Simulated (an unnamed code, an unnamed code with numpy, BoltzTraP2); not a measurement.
# AlN: |S| of holes against n = N_ionised, fitted and tested on a withheld row

The database entry behind the starting cell differs from later determinations by our own check (inner coordinate u about 0.002 short), so it need not match the best structure at ambient conditions.

System: AlN, 2 Al and 2 N in the cell, space group P6_3mc. Cell as run: a = 3.089, b = 3.089, c = 4.943 Å, angles 90.0, 90.0, 120.0°, 4 atoms. From the study “What limits the mobility in AlN”.

Method: DFT LDA, scalar-relativistic, plane waves, PAW (unnamed code). Settings shared by all rows: cutoff 420 eV. The relaxation-time mobilities include in-scattering, computed again from the inputs after a first pass without it. The continuum model cannot tell whether a carrier traps itself on a few atoms, as holes do in many halides and oxides. Two models stand side by side: the polaron model dresses the carrier and counts polar modes alone, while the relaxation-time model keeps the bare mass and adds acoustic and impurity scattering, so their mobilities need not agree. Hellwarth's formula also reads low where kT is well under the phonon energy, by about 3kT/2ħω. These are closed-form models on parabolic, isotropic bands, good for trends.

Parabolic valleys; elastic rates added, polar scattering with in-scattering (Rode's ladder).

The table, with one value held back:

```csv
n = N_ionised (cm⁻³),|S| of holes (μV/K)
1.000e15,1125
1.000e16,?
1.000e17,738
1.000e18,558
1.000e19,371
1.000e20,170
```

Q: What |S| of holes should the row at n = N_ionised = 1.000e16 cm⁻³ hold? Fit a suitable law to the other rows.

**Law.** For a non-degenerate semiconductor the Seebeck coefficient moves by (k/e) ln 10 = 198 μV/K for each decade of carriers, a straight line in log10 n. Only rows with |S| over 200 μV/K (a picked bound, near the onset of degeneracy) and past any maximum of |S| are used. In symbols, S = c0 + c1 log10 n, with |S| of holes in μV/K.

**Fit.** Least squares on 4 rows: the means are 17.25 for log10 n and 698 for the value; the sums about the means are Sxx = 8.75 and Sxy = -1648. So c1 = Sxy/Sxx = -188.34 and c0 = 698 − c1 × 17.25 = 3946.91.

| n = N_ionised (cm⁻³) | log10 n | computed | fit | computed − fit |
| --- | --- | --- | --- | --- |
| 1.000e15 | 15 | 1125 | 1121.8 | 3.2 |
| 1.000e17 | 17 | 738 | 745.1 | -7.1 |
| 1.000e18 | 18 | 558 | 556.8 | 1.2 |
| 1.000e19 | 19 | 371 | 368.4 | 2.6 |

The slope is -188 μV/K a decade, 95 % of the non-degenerate 198.

**Prediction.** At n = N_ionised = 1.000e16 cm⁻³, log10 n = 16, so the law predicts 933.5 μV/K. The computed value is 928 μV/K, 5.5 below the prediction (0.6 % of it). The row lies between fitted rows, so this is an interpolation. The miss is 1.3 times the rms residual of the fit, 4.2.

Wall times in the study that this comes from, which may hold more runs than are used here (LDA, AlN, 4 atoms), all on 2 threads of Arm Neoverse V2, shared host:

| program | run | k-mesh | cutoff | dense mesh | runs | wall time |
| --- | --- | --- | --- | --- | --- | --- |
| unnamed code | SCF | 6×6×4 | 420 eV | – | 1 | 1 s |
| unnamed code | cell relaxation | 9×9×6 | 420 eV | – | 2 | 2.6 to 10 s each |
| unnamed code | SCF, dense-mesh levels and bands, from a saved state | 9×9×6 | 420 eV | 24×24×12 | 1 | 11 s |
| unnamed code | SCF and states at listed k-points, from a saved state | 9×9×6 | 420 eV | – | 2 | 2 to 6.2 s each |
| BoltzTraP2 | BoltzTraP2 interpolation and integration | – | – | 24×24×12 | 1 | 5.6 s |
| unnamed code | relaxation of atoms and states at listed k-points | 9×9×4 | 420 eV | – | 6 | 3.4 to 6.4 s each |
| unnamed code | SCF | 9×9×4 | 420 eV | – | 1 | 1.3 s |
| unnamed code | DFPT phonons | 9×9×6 | 420 eV | – | 1 | 45 s |

[Launcher and loader lines and one remark on files are left out of these logs.]

[Logs are printed without paths, hosts, clocks, repeated set-up lines and the standing remarks that a program may print on its own settings, such as how far it seeks lower states.]

[Hosts, paths, dates, database ids (printed as entryN), source tags and the programs' standing remarks are cut or masked in the printed files.]
